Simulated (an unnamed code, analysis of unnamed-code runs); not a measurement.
# A hop of F in BaLiF3 (Pm-3m), charge 0, part 2 of 3

Aim: the barrier of one jump in BaLiF3 (Pm-3m) at charge 0: F_i by the interstitialcy path. The model is a cell of 80 host atoms with 1 F put in; F is the atom that moves.

unnamed code; plane-wave PAW DFT, PBEsol; nudged elastic band between two relaxed defect structures.

So far: Starting point; Relaxation of the start point, charge 0.

## 3. Relaxation of the end point, charge 0

Level of this step: plane-wave PAW DFT, PBEsol; relaxation of all atoms of a defect supercell (unnamed code).

The end point is relaxed in the same cell and settings, so that the two energies compare. Atoms more than 3.2 Å from the middle of the hop start where the first relaxation left them, the nearer ones on or close to their ideal places, with small random displacements.

Contents of q0_M1.end/input.yaml:

```yaml
crystal:
  lattice:
    - [0.0, 7.91722014, 7.91722014]
    - [7.91722014, 0.0, 7.91722014]
    - [7.91722014, 7.91722014, 0.0]
  atoms:
    - { symbol: Ba, position: [0.00062655, -0.00128519, 0.00251122] }
    - { symbol: Ba, position: [0.24835872, 0.24932063, 0.25095462] }
[... 11 atom lines left out ...]
    - { symbol: Li, position: [0.375, 0.375, 0.875] }
[... 25 atom lines left out ...]
    - { symbol: F, position: [0.25, 0.5, 0.75] }
[... 8 atom lines left out ...]
    - { symbol: F, position: [0.5, 0.25, 0.0] }
[... 2 atom lines left out ...]
    - { symbol: Ba, position: [0.75, 0.25, 0.75] }
    - { symbol: Li, position: [0.625, 0.125, 0.625] }
[... 4 atom lines left out ...]
    - { symbol: F, position: [0.75, 0.25, 0.5] }
    - { symbol: F, position: [0.5, 0.25, 0.5] }
    - { symbol: F, position: [0.75, 0.0, 0.75] }
[... 10 atom lines left out ...]
    - { symbol: Ba, position: [0.5, 0.5, 0.5] }
[... 4 atom lines left out ...]
    - { symbol: F, position: [0.75, 0.5, 0.5] }
    - { symbol: F, position: [0.5, 0.5, 0.75] }
[... 3 atom lines left out ...]
    - { symbol: F, position: [0.5, 0.25, 0.75] }
basis:
  ecutwfc: 420
  xc_grid: 2
hamiltonian:
  xc: pbesol
kpoints:
  mp_grid: { grid: [1, 1, 1], shift: [0.25, 0.25, 0.25] }
magnetization:
  spin_polarized: true
  initial_magnetization: 1
  spin_locking: { lock_magnetization: hard }
scf:
  occupations: { method: fixed }
  max_iter: 150
output:
  forces: true
relax:
  f_tol: 0.02
  max_steps: 70
  random_displacement: { amplitude: 0.01, seed: 6549 }
```

The run is started by

```bash
dft run input.yaml --threads 32 --pin off --max-ram 84787MiB --backend cuda --events-out ev --progress --plain --runs-dir out --max-vram 78GiB
```

Numbers of over 12 decimals in the logs are rounded to 6 here.

The program printed:

```text
[...]
Crystal: 81 atoms, lattice volume = 992.540 Å³
Basis set: ecut = 420 eV, 19579 PW (Γ), exchange–correlation on 150×150×150 points (8 copies of the dense FFT grid, shifted against one another)
Bands: 357, of which v1, the nominal top of the filled ones, is band 276 counted from 1 (275 counted from 0)
Symmetry: 1 space group operations
k-points: 1
[...]
Starting moments: Σ|m| = 1 μB on 81 of 81 sites
[...]
SCF iter   1: F=—  HF=-136460.405424 eV  |F-HF|=—  |Δ(HF+E_count)|=         —  Δρ=7.12e-2 (↑6.83e-2 ↓7.12e-2)  dr2=1.81e2  dr2_m=5.48e-1  M=1.000 μB ∫|m|=1.067 μB  β_m=0.30  ethr=3.10e-3  ⟨swp⟩=6.0  Hψ=2572  notcnv=0  defer=158
[...]
SCF iter   2: F=—  HF=-136420.849897 eV  |F-HF|=—  |Δ(HF+E_count)|=    3.96e1  Δρ=2.74e-2 (↑2.19e-2 ↓2.74e-2)  dr2=3.25e1  dr2_m=6.67e-1  M=1.000 μB ∫|m|=1.085 μB  β_m=0.37  ethr=3.10e-3  ⟨swp⟩=3.0  Hψ=1237  notcnv=0  defer=158
[...]
- { symbol: Ba, position: [0.510816, -0.015811, 0.004788] }
    - { symbol: Ba, position: [0.748596, 0.248365, 0.248964] }
    - { symbol: Li, position: [0.626293, 0.124726, 0.122302] }
    - { symbol: Li, position: [0.874315, 0.373734, 0.375516] }
[...]
- { symbol: Ba, position: [0.503056, -0.002975, 0.499555] }
    - { symbol: Ba, position: [0.754583, 0.248873, 0.748699] }
    - { symbol: Li, position: [0.628674, 0.122991, 0.621276] }
    - { symbol: Li, position: [0.875541, 0.372979, 0.875434] }
[...]
- { symbol: Ba, position: [0.501420, 0.499948, -0.002157] }
    - { symbol: Ba, position: [0.752133, 0.747622, 0.250806] }
    - { symbol: Li, position: [0.625578, 0.621341, 0.125156] }
    - { symbol: Li, position: [0.875739, 0.872642, 0.374181] }
[...]
- { symbol: Ba, position: [0.501055, 0.502251, 0.495435] }
    - { symbol: Ba, position: [0.750339, 0.749717, 0.746843] }
    - { symbol: Li, position: [0.626372, 0.624858, 0.623490] }
    - { symbol: Li, position: [0.877048, 0.875600, 0.872346] }
[...]
- { symbol: F, position: [0.751288, 0.748419, 0.498591] }
    - { symbol: F, position: [0.501852, 0.750489, 0.497621] }
    - { symbol: F, position: [0.752316, 0.500029, 0.747971] }
    - { symbol: F, position: [0.532782, 0.262980, 0.717232] }
```

It took 13 s on 1 × NVIDIA GB200 with 32 threads of Arm Neoverse V2, shared host; peak memory 1.4 GiB; 54 s of CPU time.

Relaxation path:

```tsv
step	energy less that of the first step (eV)	largest force component (eV/Å)
1	0.0000	7.3024
2	-2.2672	1.8076
3	-3.2375	0.6296
4	-3.4569	0.4255
5	-3.4977	0.2987
6	-3.5561	0.1326
7	-3.5820	0.1535
8	-3.6038	0.1933
9	-3.6837	0.3968
10	-3.8043	0.4715
11	-3.9230	0.4408
12	-4.0073	0.1121
13	-4.0172	0.0573
14	-4.0190	0.0158
```

The atoms that moved most (Å, from the sites as typed, ahead of the random displacement):

```tsv
atom	dx	dy	dz	length
F55	1.086	0.000	0.567	1.225
F8	0.710	0.000	-0.419	0.824
F81	-0.157	0.001	0.362	0.395
F75	-0.103	0.000	-0.273	0.291
F5	0.065	0.000	-0.257	0.265
Li14	0.025	0.000	0.168	0.170
Ba32	-0.088	0.126	0.050	0.162
Ba61	-0.085	-0.123	0.052	0.158
```

Neighbours of F81 at the end:

```tsv
atom	distance (Å)
Li53	1.900
F55	2.166
Li14	2.170
F58	2.472
Ba52	2.597
Ba71	2.598
F77	2.746
F60	2.757
F59	2.759
```

Among the bonds that opened: F57–F55 1.98 to 3.11 Å.

Read from the output:

| Property | Result |
| --- | --- |
| free energy | -136414.5838 eV |
| total moment | 1 μB |
| integral of the absolute spin density | 1.112 μB |
| spin contamination | 0.002067 |
| r.m.s. move of the farther half of the atoms | 0.04596 Å |
| largest move from the ideal geometry of this structure, a common shift of the far atoms taken out | 1.251 Å |

The relaxation gained 4.019 eV and ended with a largest force component of 0.016 eV/Å. The end lies 0.053 eV below the start.

## 4. Nudged elastic band, charge 0

5 movable images are laid between the ends on a pair-potential path, which keeps atoms from colliding in the first guess. Each image feels the true force across the path and a spring force along it. The highest image is set to climb to the top of the path.

This step: plane-wave PAW DFT, PBEsol; nudged elastic band between two relaxed defect structures.

Contents of q0_M1.neb/input.yaml:

```yaml
crystal:
  lattice:
    - [0.0, 7.91722014, 7.91722014]
    - [7.91722014, 0.0, 7.91722014]
    - [7.91722014, 7.91722014, 0.0]
  atoms:
    - { symbol: Ba, position: [0.00248854, -0.00232193, 0.00036256] }
    - { symbol: Ba, position: [0.25022072, 0.24828389, 0.24880595] }
    - { symbol: Li, position: [0.12519027, 0.12333174, 0.12451859] }
    - { symbol: Li, position: [0.37482076, 0.37216148, 0.37559362] }
    - { symbol: F, position: [-0.00227674, 0.24728254, 0.25197513] }
    - { symbol: F, position: [0.24999233, -0.00221056, -0.00020129] }
    - { symbol: F, position: [0.0014549, -0.00144925, 0.24825261] }
    - { symbol: F, position: [0.24376713, 0.24736011, 0.00581058] }
    - { symbol: F, position: [-0.0003208, 0.24779228, -0.0002858] }
    - { symbol: F, position: [0.24997712, -0.00241428, 0.25001179] }
    - { symbol: Ba, position: [0.00024757, -0.00044214, 0.49634346] }
    - { symbol: Ba, position: [0.24873858, 0.24810938, 0.74876608] }
    - { symbol: Li, position: [0.12870973, 0.12459189, 0.62166154] }
    - { symbol: Li, position: [0.36387747, 0.36492158, 0.88584666] }
    - { symbol: F, position: [0.00264129, 0.24769135, 0.74852387] }
    - { symbol: F, position: [0.25028732, -0.00021658, 0.49790325] }
    - { symbol: F, position: [0.00142334, -0.00142914, 0.74830471] }
    - { symbol: F, position: [0.25109715, 0.24900297, 0.49804621] }
    - { symbol: F, position: [0.00200238, 0.24814481, 0.49857869] }
    - { symbol: F, position: [0.2484818, 8.147e-05, 0.74911725] }
    - { symbol: Ba, position: [0.00095715, 0.49756387, -0.000569] }
    - { symbol: Ba, position: [0.24961412, 0.75059525, 0.24716304] }
    - { symbol: Li, position: [0.12873453, 0.62228329, 0.1209841] }
    - { symbol: Li, position: [0.37725927, 0.87417259, 0.37349506] }
    - { symbol: F, position: [0.0048568, 0.74983039, 0.24487124] }
    - { symbol: F, position: [0.24841875, 0.49463959, 0.00144507] }
    - { symbol: F, position: [0.00143228, 0.49855809, 0.24828257] }
    - { symbol: F, position: [0.254242, 0.74770895, -0.00474022] }
    - { symbol: F, position: [0.00077865, 0.74907344, -0.00190907] }
    - { symbol: F, position: [0.2516416, 0.49835631, 0.24890601] }
    - { symbol: Ba, position: [0.00181524, 0.49968005, 0.4972282] }
    - { symbol: Ba, position: [0.23726178, 0.75869858, 0.74714463] }
    - { symbol: Li, position: [0.12661883, 0.62210948, 0.62421181] }
    - { symbol: Li, position: [0.37696335, 0.87552922, 0.87275976] }
    - { symbol: F, position: [7.008e-05, 0.74949549, 0.74820449] }
    - { symbol: F, position: [0.25103192, 0.49928967, 0.49707163] }
    - { symbol: F, position: [0.00140987, 0.49859472, 0.7483086] }
    - { symbol: F, position: [0.25101978, 0.7490487, 0.49822031] }
    - { symbol: F, position: [0.00306053, 0.74946077, 0.49696844] }
    - { symbol: F, position: [0.24551496, 0.49776941, 0.75233787] }
    - { symbol: Ba, position: [0.50098999, -0.0041269, 0.00101556] }
    - { symbol: Ba, position: [0.75311226, 0.24665549, 0.24952776] }
    - { symbol: Li, position: [0.62548304, 0.12309979, 0.12318089] }
    - { symbol: Li, position: [0.87399544, 0.37495433, 0.37571791] }
    - { symbol: F, position: [0.50171401, 0.24810708, 0.2496029] }
    - { symbol: F, position: [0.75256742, -0.00253086, -0.00124436] }
    - { symbol: F, position: [0.5013888, -0.00137818, 0.24829183] }
    - { symbol: F, position: [0.75169577, 0.24825542, -0.00148238] }
    - { symbol: F, position: [0.49716229, 0.24558795, 0.00461888] }
    - { symbol: F, position: [0.75274081, -0.0003433, 0.2467046] }
    - { symbol: Ba, position: [0.50178046, 0.00127448, 0.49573503] }
    - { symbol: Ba, position: [0.76562089, 0.23846392, 0.7495836] }
    - { symbol: Li, position: [0.62574104, 0.12171083, 0.62396215] }
    - { symbol: Li, position: [0.87612776, 0.37515162, 0.8724753] }
    - { symbol: F, position: [0.48720557, 0.22162223, 0.7625258] }
    - { symbol: F, position: [0.75295873, -0.00039965, 0.49668071] }
    - { symbol: F, position: [0.50160238, -0.00171435, 0.74810523] }
    - { symbol: F, position: [0.74834341, 0.24963849, 0.50159337] }
    - { symbol: F, position: [0.50211799, 0.24947972, 0.49557851] }
    - { symbol: F, position: [0.75425086, -0.00286579, 0.74758825] }
    - { symbol: Ba, position: [0.50253367, 0.49315826, 0.01211625] }
    - { symbol: Ba, position: [0.7525541, 0.74896887, 0.24784122] }
    - { symbol: Li, position: [0.62793404, 0.6250705, 0.12105233] }
    - { symbol: Li, position: [0.87755613, 0.87393323, 0.37216551] }
    - { symbol: F, position: [0.50097841, 0.74910311, 0.24710563] }
    - { symbol: F, position: [0.7517437, 0.49804661, -0.00049738] }
    - { symbol: F, position: [0.5014098, 0.49858613, 0.24828343] }
    - { symbol: F, position: [0.75161611, 0.74826582, -0.00132508] }
    - { symbol: F, position: [0.50062485, 0.74774581, 0.00109526] }
    - { symbol: F, position: [0.75110328, 0.4988865, 0.24775851] }
    - { symbol: Ba, position: [0.50017033, 0.5041954, 0.48441835] }
    - { symbol: Ba, position: [0.7539336, 0.74913477, 0.74789469] }
    - { symbol: Li, position: [0.63896432, 0.63223544, 0.61073872] }
    - { symbol: Li, position: [0.87407376, 0.87260661, 0.87501431] }
    - { symbol: F, position: [0.51504679, 0.77493005, 0.73463338] }
    - { symbol: F, position: [0.7544885, 0.50275546, 0.49507983] }
    - { symbol: F, position: [0.48236716, 0.58295736, 0.76675886] }
    - { symbol: F, position: [0.75875724, 0.75007877, 0.49111603] }
    - { symbol: F, position: [0.50565195, 0.75172142, 0.49197823] }
    - { symbol: F, position: [0.75726064, 0.49950377, 0.74432244] }
    - { symbol: F, position: [0.52067995, 0.41358345, 0.72961512] }
basis:
  ecutwfc: 420
  xc_grid: 2
hamiltonian:
  xc: pbesol
kpoints:
  mp_grid: { grid: [1, 1, 1], shift: [0.25, 0.25, 0.25] }
magnetization:
  spin_polarized: true
  initial_magnetization: 1
  spin_locking: { lock_magnetization: hard }
scf:
  occupations: { method: fixed }
  max_iter: 150
output:
  forces: true
neb:
  images: 5
  f_tol: 0.04
  climbing: true
  initial_path: idpp
  max_iterations: 45
  order_check: false
  final_atoms:
    - { symbol: Ba, position: [0.00249448, -0.00083558, -0.00196711] }
    - { symbol: Ba, position: [0.25746218, 0.24924966, 0.25592949] }
[... 11 atom lines left out ...]
    - { symbol: Li, position: [0.38577244, 0.38889545, 0.86391552] }
[... 25 atom lines left out ...]
    - { symbol: F, position: [0.25386397, 0.50658929, 0.74396627] }
[... 8 atom lines left out ...]
    - { symbol: F, position: [0.50571596, 0.25488186, -0.00427062] }
[... 2 atom lines left out ...]
    - { symbol: Ba, position: [0.75632776, 0.25053887, 0.74669302] }
    - { symbol: Li, position: [0.63041868, 0.1246563, 0.61927072] }
[... 1 atom line left out ...]
    - { symbol: F, position: [0.34393512, 0.23109544, 0.90572051] }
[... 2 atom lines left out ...]
    - { symbol: F, position: [0.75474327, 0.24923809, 0.49490884] }
    - { symbol: F, position: [0.50235515, 0.24932369, 0.49499512] }
    - { symbol: F, position: [0.75465271, -0.00286385, 0.7472954] }
[... 10 atom lines left out ...]
    - { symbol: Ba, position: [0.50280019, 0.50391603, 0.49342907] }
[... 4 atom lines left out ...]
    - { symbol: F, position: [0.75339311, 0.50155366, 0.49614833] }
[... 4 atom lines left out ...]
    - { symbol: F, position: [0.53452736, 0.26464576, 0.71522637] }
```

The program printed:

```text
[...]
Warning: neb: disabling space-group detection — the band's intermediate images generally break the endpoint symmetry, so the full k-mesh is solved, and no spatial operation symmetrises the density, except that a semilocal band can use its path's symmetry [...]
[...]
parallel-image band execution: 3 concurrent image workers
NEB image 0
[...]
Crystal: 81 atoms, lattice volume = 992.540 Å³
Basis set: ecut = 420 eV, 19579 PW (Γ), exchange–correlation on 150×150×150 points (8 copies of the dense FFT grid, shifted against one another)
Bands: 357, of which v1, the nominal top of the filled ones, is band 276 counted from 1 (275 counted from 0)
Symmetry: 1 space group operations
k-points: 1
[...]
Starting moments: Σ|m| = 1 μB on 81 of 81 sites
[...]
SCF iter   1: F=—  HF=-136465.357305 eV  |F-HF|=—  |Δ(HF+E_count)|=         —  Δρ=7.35e-2 (↑7.35e-2 ↓7.20e-2)  dr2=2.08e2  dr2_m=1.97e-2  M=1.000 μB ∫|m|=1.027 μB  β_m=0.30  ethr=3.10e-3  ⟨swp⟩=5.5  Hψ=2566  notcnv=0  defer=158
[...]
SCF iter   2: F=—  HF=-136423.865769 eV  |F-HF|=—  |Δ(HF+E_count)|=    4.15e1  Δρ=2.43e-2 (↑2.43e-2 ↓2.37e-2)  dr2=2.94e1  dr2_m=6.53e-1  M=1.000 μB ∫|m|=1.069 μB  β_m=0.36  ethr=3.10e-3  ⟨swp⟩=3.5  Hψ=1534  notcnv=0  defer=158
[...]
SCF iter  15: F=-136414.530924 eV  HF=-136414.530924 eV  |F-HF|=6.32e-9  |Δ(HF+E_count)|=   3.81e-9  Δρ=8.30e-7 (↑3.41e-7 ↓8.30e-7)  dr2=7.63e-9  dr2_m=1.01e-9  M=1.000 μB ∫|m|=1.102 μB  ethr=3.16e-12  ⟨swp⟩=1.0  Hψ=1770  notcnv=0
SCF 1 converged in 15 iterations: F = -136414.530924 eV  dr2 = 7.63e-9
[...]
NSCF: frozen V_eff on 1 k-points
NEB image 6
[...]
SCF 2 converged in 14 iterations: F = -136414.583844 eV  dr2 = 2.40e-8
[...]
SCF 3 converged in 15 iterations: F = -136414.297858 eV  dr2 = 6.94e-9
[...]
SCF 6 converged in 17 iterations: F = -136413.844337 eV  dr2 = 3.73e-9
[...]
SCF 9 converged in 12 iterations: F = -136413.684543 eV  dr2 = 7.03e-9
[...]
SCF 12 converged in 12 iterations: F = -136414.176820 eV  dr2 = 2.35e-9
[...]
SCF 15 converged in 13 iterations: F = -136413.990001 eV  dr2 = 2.39e-9
[...]
SCF 18 converged in 9 iterations: F = -136414.477055 eV  dr2 = 2.87e-8
[...]
SCF 21 converged in 10 iterations: F = -136414.277723 eV  dr2 = 5.10e-9
[...]
SCF 24 converged in 10 iterations: F = -136414.366615 eV  dr2 = 1.43e-8
[...]
SCF 27 converged in 10 iterations: F = -136414.539182 eV  dr2 = 7.60e-9
[...]
SCF 30 converged in 10 iterations: F = -136414.155566 eV  dr2 = 7.55e-9
[...]
SCF 33 converged in 10 iterations: F = -136414.512553 eV  dr2 = 6.25e-9
[...]
SCF 36 converged in 10 iterations: F = -136414.467371 eV  dr2 = 7.86e-9
[...]
SCF 39 converged in 9 iterations: F = -136414.474264 eV  dr2 = 7.54e-9
[...]
SCF 42 converged in 10 iterations: F = -136414.570771 eV  dr2 = 5.07e-9
[...]
SCF 45 converged in 9 iterations: F = -136414.195808 eV  dr2 = 3.09e-9
[...]
SCF 48 converged in 10 iterations: F = -136414.513266 eV  dr2 = 1.66e-8
[...]
SCF 51 converged in 11 iterations: F = -136414.545052 eV  dr2 = 2.10e-9
[...]
SCF 54 converged in 10 iterations: F = -136414.510431 eV  dr2 = 1.57e-8
[...]
SCF 57 converged in 9 iterations: F = -136414.578182 eV  dr2 = 3.10e-9
[...]
SCF 60 converged in 6 iterations: F = -136414.199804 eV  dr2 = 8.87e-8
[...]
SCF 63 converged in 12 iterations: F = -136414.530924 eV  dr2 = 3.21e-9
[...]
SCF 66 converged in 12 iterations: F = -136414.583844 eV  dr2 = 2.56e-8
[...]
- { symbol: F, position: [0.000707, 0.750948, 0.248944] }
    - { symbol: F, position: [0.248749, 0.503071, 0.000902] }
    - { symbol: F, position: [-0.001260, 0.502319, 0.250859] }
    - { symbol: F, position: [0.249401, 0.753053, 0.000295] }
    - { symbol: F, position: [0.001387, 0.750490, -0.000457] }
    - { symbol: F, position: [0.250033, 0.501692, 0.248340] }
    - { symbol: Ba, position: [-0.001535, 0.504410, 0.495579] }
    - { symbol: Ba, position: [0.251365, 0.750230, 0.750007] }
    - { symbol: Li, position: [0.124686, 0.627078, 0.624034] }
    - { symbol: Li, position: [0.378216, 0.877492, 0.871481] }
    - { symbol: F, position: [0.000533, 0.751122, 0.748894] }
    - { symbol: F, position: [0.246848, 0.505141, 0.494913] }
    - { symbol: F, position: [-0.000775, 0.502303, 0.748439] }
    - { symbol: F, position: [0.249420, 0.752578, 0.498499] }
    - { symbol: F, position: [0.000273, 0.751579, 0.498132] }
    - { symbol: F, position: [0.254027, 0.497455, 0.746438] }
    - { symbol: Ba, position: [0.506685, -0.016979, 0.017155] }
    - { symbol: Ba, position: [0.751412, 0.249961, 0.250008] }
    - { symbol: Li, position: [0.625700, 0.126066, 0.124919] }
    - { symbol: Li, position: [0.874176, 0.373605, 0.375472] }
    - { symbol: F, position: [0.500839, 0.250935, 0.249038] }
    - { symbol: F, position: [0.754537, -0.002987, 0.003073] }
    - { symbol: F, position: [0.501014, 0.000444, 0.250516] }
    - { symbol: F, position: [0.751462, 0.250446, 0.000205] }
    - { symbol: F, position: [0.503334, 0.248387, -0.004538] }
    - { symbol: F, position: [0.751446, 0.000205, 0.249529] }
    - { symbol: Ba, position: [0.501848, 0.000279, 0.499531] }
    - { symbol: Ba, position: [0.768098, 0.244990, 0.754983] }
    - { symbol: Li, position: [0.627205, 0.124230, 0.622521] }
    - { symbol: Li, position: [0.872557, 0.379057, 0.877114] }
    - { symbol: F, position: [0.443777, 0.191363, 0.806863] }
    - { symbol: F, position: [0.752830, -0.000795, 0.496861] }
    - { symbol: F, position: [0.511864, -0.015190, 0.737726] }
    - { symbol: F, position: [0.766353, 0.240353, 0.483476] }
    - { symbol: F, position: [0.498168, 0.253731, 0.502196] }
    - { symbol: F, position: [0.747356, 0.004346, 0.751604] }
    - { symbol: Ba, position: [0.499641, 0.501854, -0.001722] }
    - { symbol: Ba, position: [0.754289, 0.748821, 0.251124] }
    - { symbol: Li, position: [0.628954, 0.622689, 0.120817] }
    - { symbol: Li, position: [0.874967, 0.876848, 0.374733] }
    - { symbol: F, position: [0.500575, 0.751045, 0.249141] }
    - { symbol: F, position: [0.750794, 0.500934, -0.001037] }
    - { symbol: F, position: [0.500170, 0.501880, 0.247462] }
    - { symbol: F, position: [0.751921, 0.749484, -4.928896489708734e-5] }
    - { symbol: F, position: [0.500563, 0.749094, 0.001316] }
    - { symbol: F, position: [0.750453, 0.503179, 0.247254] }
    - { symbol: Ba, position: [0.494672, 0.518996, 0.481251] }
    - { symbol: Ba, position: [0.750040, 0.751937, 0.747946] }
    - { symbol: Li, position: [0.623300, 0.624470, 0.626384] }
    - { symbol: Li, position: [0.876626, 0.875068, 0.873825] }
    - { symbol: F, position: [0.500393, 0.750848, 0.749252] }
    - { symbol: F, position: [0.748365, 0.499173, 0.501100] }
    - { symbol: F, position: [0.489718, 0.516746, 0.759803] }
    - { symbol: F, position: [0.751843, 0.749105, 0.498020] }
    - { symbol: F, position: [0.500889, 0.753073, 0.496709] }
    - { symbol: F, position: [0.752691, 0.500706, 0.748925] }
    - { symbol: F, position: [0.557608, 0.309396, 0.690917] }
```

Wall time 48 s (1 × NVIDIA GB200 with 32 threads); peak memory 2.5 GiB; 3.2 min of CPU time.

Reading the cycles: dr2 is the Hartree energy of the density residual (eV), the measure of convergence; HF is the Harris–Foulkes estimate of the energy, which meets the free energy F at convergence.

Images along the path:

```tsv
image	path (Å)	energy (eV)	F81: x, y, z (Å)
0	0.000	0.0000	9.051, 9.899, 7.397
1	0.732	0.0074	8.736, 9.895, 7.102
2	1.464	0.0170	8.381, 9.888, 6.804
3	2.196	0.3311	7.920, 9.885, 6.864
4	2.889	-0.0111	7.497, 9.896, 6.816
5	3.582	-0.0485	7.590, 9.896, 6.528
6	4.274	-0.0529	7.758, 9.895, 6.327
```

This step gave:

* free energy: -136414.1998 eV
* total moment: 1 μB
* integral of the absolute spin density: 1.089 μB
* spin contamination: 0.001957
* barrier forward: 0.3311 eV
* barrier backward: 0.3840 eV
* end less start: -0.05292 eV
* hop length: 1.678 Å

Track of the atom that was set to move:

```tsv
image	x (Å)	y (Å)	z (Å)	nearest neighbour	distance (Å)
0	9.051	9.899	7.397	Li	1.836
1	8.736	9.895	7.102	Li	1.827
2	8.381	9.888	6.804	Li	1.862
3	7.92	9.885	6.864	F	1.836
4	7.497	9.896	6.816	Li	1.873
5	7.59	9.896	6.528	Li	1.855
6	7.758	9.895	6.327	Li	1.9
```

The band met its tolerance of 0.04 eV/Å after 12 iterations, with image 3 on top (the start counts as 0). F81, which moves farthest between the ends, has 1 Li at 1.84 Å and 1 F at 1.94 Å nearest at the start and 1 F at 1.84 Å at the top.

(Part 2 of 3 ends here.)

[Logs are printed without paths, hosts, clocks, repeated set-up lines and the standing remarks that a program may print on its own settings, such as how far it seeks lower states.]

[Hosts, paths, dates, database ids (printed as entryN), source tags and the programs' standing remarks are cut or masked in the printed files.]
